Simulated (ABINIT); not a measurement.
Te2W (P6_3/mmc), treated twice.

Symmetry: P6_3/mmc, No. 194, hexagonal system. The conventional cell has a = 3.562 Å, b = 3.562 Å, c = 14.847 Å, α = 90.00°, β = 90.00°, γ = 120.00°. Te has 3 W at 2.73 Å nearest. W has 6 Te at 2.73 Å nearest. Farther neighbours and most contacts between anions are not listed.

```
Te W
1.0
     3.56155    0.00000    0.00000
    -1.78077    3.08439    0.00000
     0.00000    0.00000   14.84723
Te W
4 2
Direct
  0.33333 0.66667 0.87082
  0.66667 0.33333 0.12918
  0.66667 0.33333 0.37082
  0.33333 0.66667 0.62918
  0.33333 0.66667 0.25000
  0.66667 0.33333 0.75000
```

The cell and positions are those that the Materials Project relaxed with its own functionals (PBE, PBE+U or r2SCAN), kept fixed. Spin-orbit coupling is left out unless a run names it.

The first (ABINIT, G0W0 on PBEsol, norm-conserving files, 3×3×1 mesh, 260 bands, screening to 130.6 eV, Godby-Needs plasmon pole) moved the gap on the mesh from 0.94 eV to 1.42 eV.

Question: What gap does the second give (ABINIT, evGW0 on PBEsol, norm-conserving files, 3×3×1 mesh, 260 bands, screening to 130.6 eV, Godby-Needs plasmon pole, carried to self-consistency)?

1.48 eV, that is +0.05 eV from the first. Updating the levels in G widens the gap a little.

The 3×3×1 mesh is coarse for this cell, which bears on the long-range parts of exchange and screening.

The RPA ε∞ on this mesh reaches over 25; with a narrow direct gap a coarse mesh can overstate it, and the correction is then too small.

Measured cost of this study's runs, whether or not they are used above (ABINIT, PBEsol, Te2W, 6 atoms, cutoff 58 Ha), on shared hosts:

| run | k-mesh | bands | screening cutoff | frequencies | hardware | runs | wall time |
| --- | --- | --- | --- | --- | --- | --- | --- |
| SCF | 6×6×1 | – | – | – | 7 MPI ranks of Arm Neoverse V1 | 1 | 1.9 min |
| states at fixed density | 3×3×1 | 286 | – | – | 3 MPI ranks × 2 threads of Arm Neoverse V1 | 1 | 4.6 min |
| screening | 3×3×1 | 260 | 4.8 Ha | plasmon pole | 8 MPI ranks of Arm Neoverse V1 | 1 | 2.9 min |
| G0W0 self-energy | 3×3×1 | 260 | 4.8 Ha | plasmon pole | 8 MPI ranks of Arm Neoverse V1 | 1 | 24 s |
| evGW0 self-energy, one cycle | 3×3×1 | 260 | 4.8 Ha | plasmon pole | 8 MPI ranks of Arm Neoverse V1 | 4 | 2.5 min each |

Each time is that of one step. Some steps read the files of earlier runs, which need not all be listed here.

[Paths, hosts, dates, memory and timing lines, banners, echoed tables and standing remarks are left out of the program output.]

[Logs are printed without paths, hosts, clocks, repeated set-up lines and the standing remarks that a program may print on its own settings, such as how far it seeks lower states.]

[Runs of the session that timed out or met a known fault of the program may be left out.]

[Hosts, paths, dates, database ids (printed as entryN), source tags and the programs' standing remarks are cut or masked in the printed files.]

[G0W0 gaps are taken among the corrected bands and points alone; a level outside them can change the order at an edge.]

[Where the unnamed code stands beside ABINIT at settings called matched, ABINIT's density can come from a denser mesh and the files from another edition; pairs whose starting gaps differed by over 0.03 eV were left out, so agreement reads better than it is.]
